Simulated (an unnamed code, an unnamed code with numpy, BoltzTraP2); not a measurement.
# BaC2: Seebeck coefficient, 600 K against p-type doping, fitted and tested on a withheld row

System: BaC2, 1 Ba and 2 C in the cell, space group R-3m. Cell as run: a = 3.826, b = 3.826, c = 3.826 Å, angles 83.3, 83.3, 83.3°, 3 atoms. From the study “Carriers in BaC2”.

Method: DFT PBEsol, scalar-relativistic, plane waves, PAW (unnamed code). Settings shared by all rows: cutoff 420 eV. Semilocal functionals usually give gaps that are too small, and light masses that are too light along with them. Spin–orbit coupling is left out, which can shift and split bands of the heavier elements.

Boltzmann transport in rigid bands with a constant relaxation time, without phonon drag. Mean of the diagonal.

Computed values, one withheld:

```csv
p-type doping (cm⁻³),"Seebeck coefficient, 600 K (μV/K)"
1.000e17,897.0
1.000e18,701.5
3.000e18,606.9
1.000e19,503.4
3.000e19,409.2
1.000e20,?
3.000e20,217.4
1.000e21,128.4
```

**Question.** Choose a law, fit it, and give the withheld Seebeck coefficient, 600 K (p-type doping = 1.000e20 cm⁻³).

**Law.** For a non-degenerate semiconductor the Seebeck coefficient moves by (k/e) ln 10 = 198 μV/K for each decade of carriers, a straight line in log10 n. Only rows with |S| over 200 μV/K (a picked bound, near the onset of degeneracy) and past any maximum of |S| are used. In symbols, S = c0 + c1 log10 n, with Seebeck coefficient, 600 K in μV/K.

**Fit.** Least squares on 6 rows: the means are 18.7385 for log10 n and 555.9 for the value; the sums about the means are Sxx = 7.27229 and Sxy = -1424.41. So c1 = Sxy/Sxx = -195.869 and c0 = 555.9 − c1 × 18.7385 = 4226.18.

```
p-type doping (cm⁻³)  log10 n  computed     fit  computed − fit
            1.000e17       17     897.0  896.41            0.59
            1.000e18       18     701.5  700.54            0.96
            3.000e18   18.477     606.9  607.11           -0.21
            1.000e19       19     503.4  504.67           -1.27
            3.000e19   19.477     409.2  411.24           -2.04
            3.000e20   20.477     217.4  215.37            2.03
```

The slope is -196 μV/K a decade, 99 % of the non-degenerate 198.

**Prediction.** At p-type doping = 1.000e20 cm⁻³, log10 n = 20, so the law predicts 308.80 μV/K. The computed value is 307.2 μV/K, 1.60 below the prediction (0.5 % of it). The row lies between fitted rows, so this is an interpolation. The miss is about equal to the rms residual of the fit, 1.37.

Wall times in the study that this comes from, which may hold more runs than are used here (unnamed code, PBEsol, BaC2, 3 atoms, cutoff 420 eV), all on 2 threads of Arm Neoverse V2, shared host:

| run | k-mesh | dense mesh | runs | wall time |
| --- | --- | --- | --- | --- |
| SCF | 6×6×6 | – | 1 | 1.4 s |
| cell relaxation | 9×9×9 | – | 2 | 7.7 to 20 s each |
| SCF, dense-mesh levels and bands, from a saved state | 9×9×9 | 18×18×18 | 1 | 11 s |
| SCF and states at listed k-points, from a saved state | 9×9×9 | – | 1 | 4.1 s |

[Launcher and loader lines and one remark on files are left out of these logs.]

[Logs are printed without paths, hosts, clocks, repeated set-up lines and the standing remarks that a program may print on its own settings, such as how far it seeks lower states.]

[Hosts, paths, dates, database ids (printed as entryN), source tags and the programs' standing remarks are cut or masked in the printed files.]
